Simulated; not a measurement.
# V_Li in LiF (Fm-3m), charge 0, part 2 of 2

Aim: the structure, spin and electronic states of V_Li in LiF (Fm-3m) with charge 0. The model is a cell of 54 host atoms with 1 Li taken out.

Plane-wave PAW DFT, PBEsol; relaxation and single points of a defect supercell.

So far. Step 2 (Relaxing the atoms, PBEsol): After 80 cycles the residual stands at 0.25, against 0.45 at cycle 41 and a least value of 0.079. The cap of 80 cycles in the input ended the loop.

### 4. Levels and charges at this geometry

Level of this step: plane-wave PAW DFT, PBEsol; single point of a neutral defect supercell on the structure relaxed with PBEsol; PAW set soft_1.

The relaxed structure is kept and the sampling changed to a 2×2×2 shifted mesh. This run also reports how far each state near the gap is spread, and the spin density at the nuclei.

The sampling is now a 2×2×2 shifted mesh.

q0_M1.point/input.yaml

```yaml
crystal:
  checkpoint: "../q0_M1.relax_smeared.run"
  host: checkpoint
basis:
  ecutwfc: 420
  xc_grid: 2
hamiltonian:
  xc: pbesol
  pseudopotentials: { kind: paw, paw: { folder: soft_1 }, xc_functional: pbe }
kpoints:
  mp_grid: { grid: [2, 2, 2], shift: [0.5, 0.5, 0.5] }
magnetization:
  spin_polarized: true
  initial_magnetization: 1
  spin_locking: { lock_magnetization: hard }
scf:
  occupations: { method: fermi_dirac, width: 0.01 }
  max_iter: 80
output:
  forces: true
  eigenvalues: true
  charged_corrections:
    epsilon: 2.09
    static_epsilon: 9.46
    defect_position: [0.666667, 0.666667, 0.333333]
  eigenstates: { localisation: true }
  populations: true
  efg: {}
  band_densities: [{ bands: [v1, v1] }, { bands: [c1, c1] }]
  write_density: true
  write_potential: true
  volumetric_format: npy
checkpoint:
  read: "../q0_M1.relax_smeared.run"
  write: "../q0_M1.point.run"
  compress: false
  write_wavefunctions: false
  write_every: 100000
```

Started as:

```sh
dft run input.yaml --threads 4 --pin off --max-ram 7536MiB --backend cpu --events-out ev --progress --plain --runs-dir out
```

Numbers of over 12 decimals in the logs are rounded to 6 here.

Log:

```text
[...]
crystal.checkpoint: the structure is that of <dir>, a `relax` run, at its step 6: its result, under pbesol at a charge of 0 e; 53 atoms read, 0 with a starting moment; crystal.structure_sha256 for this input is
[...]
Crystal: 53 atoms, lattice volume = 434.138 Å³
Basis set: ecut = 420 eV, 8441 PW (Γ), exchange–correlation on 120×120×120 points (8 copies of the dense FFT grid, shifted against one another)
Bands: 187, of which v1, the nominal top of the filled ones, is band 134 counted from 1 (133 counted from 0)
Symmetry: 1 space group operations
[...]
k-points: 4 of 8 (time reversal used)
[...]
Stability of the state it starts from, as read at its close in the collinear treatment: not read negative (Ritz values of 1 − χ₀K, real part plus size of imaginary part, from 1.1 to 1.4, by its mixing steps under no symmetry); [...]
Starting moments: Σ|m| = 1 μB on 53 of 53 sites; this step starts from the density that it was given
[...]
iter 1 solved again at ethr=3.36e-6 eV; its pass at ethr=3.10e-3 eV (dr2=8.97e-3 eV) is discarded
[...]
SCF iter  16: F=-26967.375278 eV  HF=-26967.375278 eV  |F-HF|=3.75e-10  |Δ(HF+E_count)|=  6.66e-10  Δρ=2.66e-7 (↑1.57e-7 ↓2.66e-7)  dr2=4.24e-10  dr2_m=5.92e-11  M=1.000 μB ∫|m|=1.066 μB  ethr=1.14e-12  ⟨swp⟩=5.1  Hψ=5174  notcnv=0
SCF 1 converged in 16 iterations: F = -26967.375278 eV  dr2 = 4.24e-10
[...]
SCF converged after 16 iterations
[...]
Magnetization: 1.0000 μB (134.0000 up, 133.0000 down)
Absolute magnetization: 1.0662 μB (∫|ρ↑−ρ↓|, with the PAW one-centre terms)
[...]
Per-site moments (μB) at R_I (Å): [(0.000105208, 0.790187), (0.036486, 0.824824), (-0.000181134, 0.824824), [... 50 left out ...]
Free energy (F): -26967.375278 eV
[...]
Internal energy: -26967.368219 eV  (E = F + TS)
E sigma→0 (E₀):  -26967.371748 eV
Entropy (-TS):   -0.007059 eV (-0.133 meV/atom)
Fermi energy:    0.829330 (↑ 5.418207, ↓ 0.829329) eV
[...]
--- Forces (eV/Å), atoms counted from 1 ---
  atom   1  Li    -0.00829012    -0.00972932     0.01507643
  atom   2  F     -0.00459238    -0.00556852    -0.00248469
  [... 6 atoms left out ...]
  atom   9  Li    -0.00051681    -0.00015282    -0.00044180
  [... 3 atoms left out ...]
  atom  13  Li    -0.00095392    -0.00128362     0.00056266
  [... 7 atoms left out ...]
  atom  21  Li    -0.00113754     0.00110644    -0.00042683
  [... 6 atoms left out ...]
  atom  28  F     -0.00206744    -0.00163721     0.01794427
  [... 3 atoms left out ...]
  atom  32  F     -0.00162393     0.01722908    -0.00127350
  [... 1 atom left out ...]
  atom  34  F     -0.01690606     0.00196337     0.00143814
  [... 2 atoms left out ...]
  atom  37  Li    -0.00050695    -0.00251695    -0.00191089
  [... 6 atoms left out ...]
  atom  44  F      0.01789542    -0.00041747    -0.00062416
  [... 1 atom left out ...]
  atom  46  F      0.00117559    -0.01770441     0.00281703
  [... 3 atoms left out ...]
  atom  50  F      0.00065271     0.00295722    -0.01805160
  [... 3 atoms left out ...]
  max |Σ_I F_I| component: 1.20e-6 eV/Å
--- PAW observables at the nuclei: V_zz in 10²¹ V/m², potentials from the cell's mean, atoms counted from 1 ---
  [... 16 lines on atoms farther from the defect left out ...]
  atom   9  Li V_zz =    +0.017793   η = 0.1234   by run symmetry: allowed
            electrostatic potential = -166.435743 V   contact ρ = 92.997476 e/Å³   contact ρ_s (e/Å³): all electrons -0.004014, valence -0.003982
  [... 6 lines on atoms farther from the defect left out ...]
  atom  13  Li V_zz =    +0.017705   η = 0.1268   by run symmetry: allowed
[...]
atom  21  Li V_zz =    +0.017881   η = 0.1212   by run symmetry: allowed
[...]
atom  28  F  V_zz =    +1.595623   η = 0.8870   by run symmetry: allowed
[...]
atom  32  F  V_zz =    +1.597956   η = 0.8851   by run symmetry: allowed
[...]
atom  34  F  V_zz =    +1.581186   η = 0.8924   by run symmetry: allowed
[...]
atom  37  Li V_zz =    +0.017692   η = 0.1310   by run symmetry: allowed
[...]
atom  44  F  V_zz =    +1.554256   η = 0.9113   by run symmetry: allowed
[...]
atom  46  F  V_zz =    +1.541464   η = 0.9152   by run symmetry: allowed
[...]
atom  50  F  V_zz =    +1.538115   η = 0.9175   by run symmetry: allowed
[...]
--- Band table (eV; the first three rows and the last of 8) ---
[...]
[... further k-points left out ...]
--- Löwdin populations: 53 sites ---
  site symbol       q [e]    m [muB]
     0     Li      2.2222    -0.0009
     1      F      7.6926     0.0388
  [... 6 atoms left out ...]
     8     Li      2.2183    -0.0010
  [... 3 atoms left out ...]
    12     Li      2.2183    -0.0010
  [... 7 atoms left out ...]
    20     Li      2.2183    -0.0010
  [... 6 atoms left out ...]
    27      F      7.6658     0.0865
  [... 3 atoms left out ...]
    31      F      7.6657     0.0866
  [... 1 atom left out ...]
    33      F      7.6660     0.0863
  [... 2 atoms left out ...]
    36     Li      2.2183    -0.0010
  [... 6 atoms left out ...]
    43      F      7.6664     0.0857
  [... 1 atom left out ...]
    45      F      7.6667     0.0852
  [... 3 atoms left out ...]
    49      F      7.6668     0.0851
  [... 3 atoms left out ...]
  spilling = 0.005692 (of n_electrons = 267.000000)
--- Band densities, each state counted as filled ---
  window                                       electrons  max residual (eV)  cut levels
  bands: [v1, v1]                    1.000000 + 1.000000             7.6e-9           2
  bands: [c1, c1]                    1.000000 + 1.000000             8.2e-5           0
```

Run time: 94 s. Hardware: 4 threads of Arm Neoverse V1, shared host; peak memory 1.9 GiB.

Under PBEsol at a 2×2×2 shifted mesh the largest force component on this structure is 0.02 eV/Å.

From eigenstates.tsv, first k-point; energies on the run's zero. The participation number counts the atoms that a state is spread over, of 53; bands count from 0.

```csv
spin,band,energy (eV),occupation,participation,largest share on,share
down,128,0.648,1.00,23.8,F46,0.06
down,129,0.651,1.00,17.5,F34,0.09
down,130,0.797,0.96,11.2,F50,0.16
down,131,0.797,0.96,11.2,F44,0.18
down,132,0.836,0.34,18.5,F34,0.11
down,133,0.836,0.34,18.5,F32,0.10
down,134,10.107,0.00,52.9,F6,0.02
down,135,11.149,0.00,51.9,F6,0.02
down,136,11.552,0.00,47.1,F8,0.03
down,137,11.609,0.00,49.7,F6,0.03
down,138,11.647,0.00,42.4,F10,0.04
up,128,0.588,1.00,22.3,F6,0.08
up,129,0.588,1.00,22.3,F6,0.08
up,130,0.642,1.00,17.8,F50,0.10
up,131,0.643,1.00,17.8,F44,0.12
up,132,0.724,1.00,26.9,F46,0.06
up,133,0.724,1.00,27.0,F34,0.06
up,134,10.098,0.00,52.9,F6,0.02
up,135,11.140,0.00,51.8,F6,0.02
up,136,11.541,0.00,48.0,F6,0.03
up,137,11.600,0.00,50.5,Li5,0.03
up,138,11.639,0.00,42.5,F10,0.04
```

Valence electrons by atom (Löwdin), nearest atoms first, with the excess over far atoms of the same element, which can also hold differences between inequivalent host sites (the log counts sites from 0):

```csv
atom,distance from the centre (Å),electrons,excess
F50,2.10,7.667,-0.033
F44,2.10,7.666,-0.033
F32,2.10,7.666,-0.034
F46,2.11,7.667,-0.033
F34,2.11,7.666,-0.033
F28,2.11,7.666,-0.034
Li13,2.76,2.218,-0.003
Li37,2.76,2.218,-0.003
```

The largest moments in the atoms' spheres: F32 0.08, F28 0.08, F34 0.08, F44 0.08, F46 0.08, F50 0.08 μB.

Isotropic hyperfine couplings from the contact spin densities (Fermi contact term with core polarisation, no dipolar part), the largest:

```csv
atom,isotope,distance from the centre (Å),contact spin density (e/Å³),A (MHz)
F32,19F,2.10,0.0160,10.0
F28,19F,2.11,0.0160,10.0
F34,19F,2.11,0.0160,9.9
F44,19F,2.10,0.0158,9.9
F46,19F,2.11,0.0158,9.8
F50,19F,2.10,0.0157,9.8
F24,19F,4.47,0.00623,3.9
F12,19F,4.47,0.00612,3.8
F18,19F,4.47,0.00611,3.8
F2,19F,4.48,0.00610,3.8
```

Spin density in the ac plane at fractional y = 0.667, through the centre, with atoms of Li within 0.45 Å of it.

Values in units of 1e-4 e/Å³, 13 rows by 16 columns, each cell a mean:
```
-1.0 -0.6 -0.8 -1.1 -1.2 -1.1 -0.5 -0.8 -0.7 -0.7 -1.2 -0.8 -0.9 -1.3 -1.2 -1.3
-1.2 -0.7 -1.2 -0.7 -0.9 -1.5 -0.6 -0.6 -0.6 -0.3 -1.0 -0.8 -0.6 -0.5  0.5 -0.9
-1.5 -0.6 -1.1 -1.1 -0.7 -1.4 -0.3  0.4 -0.6 -0.6 -1.0 -0.8 -0.2 -0.8 -0.6 -0.9
-1.1 -1.3 -1.0 -0.8 -0.6 -1.3 -1.3 -1.2 -1.4 -0.7 -1.2 -1.0 -0.6 -0.8 -0.7 -0.6
-1.0 -0.8 -1.3 -1.2 -1.2 -2.3 -1.7 -2.3 -2.1 -1.6 -2.1 -1.3 -1.2 -1.3 -1.0 -1.0
-0.9 -0.6 -0.5  0.5 -0.9 -2.1 -2.0 -2.2  0.9  1.6 -2.5 -1.9 -1.6 -0.7  0.4 -0.8
-1.3 -0.4 -0.8 -0.6 -1.0 -2.5 -0.8  0.7  0.0  1.5 -1.6 -0.5  2.0 -1.8 -1.1 -1.2
-1.1 -0.3 -0.5 -0.6 -0.6 -1.4 -1.2  1.9  0.8 -1.1 -1.8 -1.0  3.0  0.7 -1.6 -0.9
-2.1 -0.8 -1.2 -1.0 -0.9 -2.3 -2.1 -2.7 -1.9 -1.9 -1.9 -1.9 -1.8 -2.1 -2.7 -2.0
-1.1 -0.5 -0.7 -0.4 -0.5 -1.2 -0.9 -1.5  2.4  2.1 -1.7 -1.5 -0.7  1.7  1.1 -1.6
-2.2 -0.6 -0.6 -0.7 -0.5 -1.5 -0.9 -1.7 -0.6  2.2 -1.7 -0.5  1.4 -0.2  0.5 -1.7
-1.9 -0.2  0.3 -0.6 -0.6 -1.1 -0.4  0.4 -1.5 -1.5 -2.4 -1.6  2.2 -0.3 -2.2 -1.9
-1.9 -1.2 -1.3 -1.2 -0.7 -1.2 -0.9 -1.2 -1.4 -1.0 -2.0 -1.7 -1.8 -2.3 -2.0 -2.0
```
Columns run along a (8.5 Å), rows up along c (8.5 Å). Atoms in or near the plane, at fractional coordinates: Li at (0.99, 0.01), Li at (0.99, 0.33), Li at (0.00, 0.67), Li at (0.33, 0.00), Li at (0.34, 0.33), Li at (0.34, 0.66), Li at (0.67, 0.01), Li at (0.67, 0.66).

Valence density in the ac plane at fractional y = 0.667, through the centre, with atoms of Li within 0.45 Å of it. It is the smooth field of the valence electrons, not physical close to the nuclei.

Ten steps, logarithmic in the rise over the least value, from '_' (0.0 e/Å³) to '@' (7.3 e/Å³), each cell a mean:
```
%%**::......::**@@##::........**%%##::......::**
==--..........::====............----..........::
..........::..............::..............::....
................................................
....::..............::..............::..........
......::......::......::......::......::....::--
##--........--##**--........==##**::........==##
@@**::......==%%@@##::......==@@@@**........++@@
@@##--......::##@@%%--......::##@@##::......::**
====::........::++++::........::++++::..........
..........::..............................::....
................................................
....::....................________..............
......::......::::........__________........::::
**::........==####--....______________......++%%
@@**........==%%@@##::..________________....++@@
@@**::........**@@%%--....______________....--##
++==..........::==++::......____________......::
..........::..................__________........
................................____............
....::..............::..........................
::....::....::--::....::....::--::..........--==
##--........++####::........++%%##--........**%%
@@**........++@@@@**........==@@@@##........++@@
```
Columns run along a (8.5 Å), rows up along c (8.5 Å). Atoms in or near the plane, at fractional coordinates: Li at (0.99, 0.01), Li at (0.99, 0.33), Li at (0.00, 0.67), Li at (0.33, 0.00), Li at (0.34, 0.33), Li at (0.34, 0.66), Li at (0.67, 0.01), Li at (0.67, 0.66).

Electrostatic potential energy in the ac plane at fractional y = 0.667, through the centre, with atoms of Li within 0.45 Å of it. With pseudopotentials it is smooth inside the atoms' cores, unlike the true potential.

Ten even steps from '0' (-29 eV) to '9' (10 eV), each cell a mean:
```
027898730168997312689873
557899875478998755789987
888999988888999988889999
999999999999999999999999
999999889999988899999888
789998767899987678999866
368998523689984237899741
037998500278984003799850
026899730168987201689873
547899874368998744689987
888899988788999987889999
999999999999999999999999
999998888999999999999888
789998767899999999999866
378998412689999999999731
037998500279999999999840
027899730168999999999872
447899875468999999999987
888899998888999999999998
999999999999999999999999
899998889999988899999888
789998667899986578999865
268997413689984126898730
037998400379985002799840
```
Columns run along a (8.5 Å; values clipped at the 3rd and 97th percentile), rows up along c (8.5 Å). Atoms in or near the plane, at fractional coordinates: Li at (0.99, 0.01), Li at (0.99, 0.33), Li at (0.00, 0.67), Li at (0.33, 0.00), Li at (0.34, 0.33), Li at (0.34, 0.66), Li at (0.67, 0.01), Li at (0.67, 0.66).

From the caveats of place-levels on the PBEsol run of this state at a 2×2×2 shifted mesh, each cut to its opening words:

- charge 0 (1 μB): its alignment with the host at atomic sites is doubtful: the cell is too small to show whether the defect's potential has decayed: take a larger one

### 5. Outcome

```yaml
charge: 0
total_moment: 1.00 μB, locked in the input
energy_gained_in_the_first_finished_relaxation_of_this_state_as_set_up: 0.68 eV, from the randomly displaced start
largest_displacement_from_the_ideal_sites: 0.10 Å
atoms_nearest_to_the_centre: F 2.10, F 2.10, F 2.10, F 2.11, F 2.11, F 2.11 Å
states_at_the_filling_edge: filled in part
largest_moment_in_an_atom_s_sphere: 0.08 μB on F32; 5 others come within a tenth of that
```

In words: At charge 0 the cell relaxes by 0.68 eV from its start (a figure that depends in part on that start) in its first finished relaxation; after the last one (PBEsol) atoms stand up to 0.10 Å from the ideal sites. place-levels (PBEsol) holds charge 0 at 1 μB, and puts (+1/0) at 0.00 eV (with band filling) and (0/−1) at 0.34 eV above the valence top, with a gap of 9.06 eV. The energy fell by 0.685 eV from the randomly displaced start; against the sites as typed, F50 ends farthest off, by 0.10 Å, once the mean shift is taken out. Under PBEsol at a 2×2×2 shifted mesh, some levels at the filling edge are filled in part, under a smearing of 0.01 eV. Under PBEsol the spin or a carrier reads as spread out; as far as it is, those hyperfine couplings shrink as the cell grows and aren't those of a centre alone. Fixed occupations did not converge here, and a width of 0.01 eV did. What this leaves open: the images are only 8.5 Å apart; PBEsol makes the gap too small and tends to spread out bound carriers.

[Logs are printed without paths, hosts, clocks, repeated set-up lines and the standing remarks that a program may print on its own settings, such as how far it seeks lower states.]

[Hosts, paths, dates, database ids (printed as entryN), source tags and the programs' standing remarks are cut or masked in the printed files.]

[A defect's name tells the site on which it was built; relaxed atoms can leave that site.]

[For some hosts the program warned that the k-mesh of the response run may be too coarse for force constants and the static dielectric constant; such warnings are not shown here.]
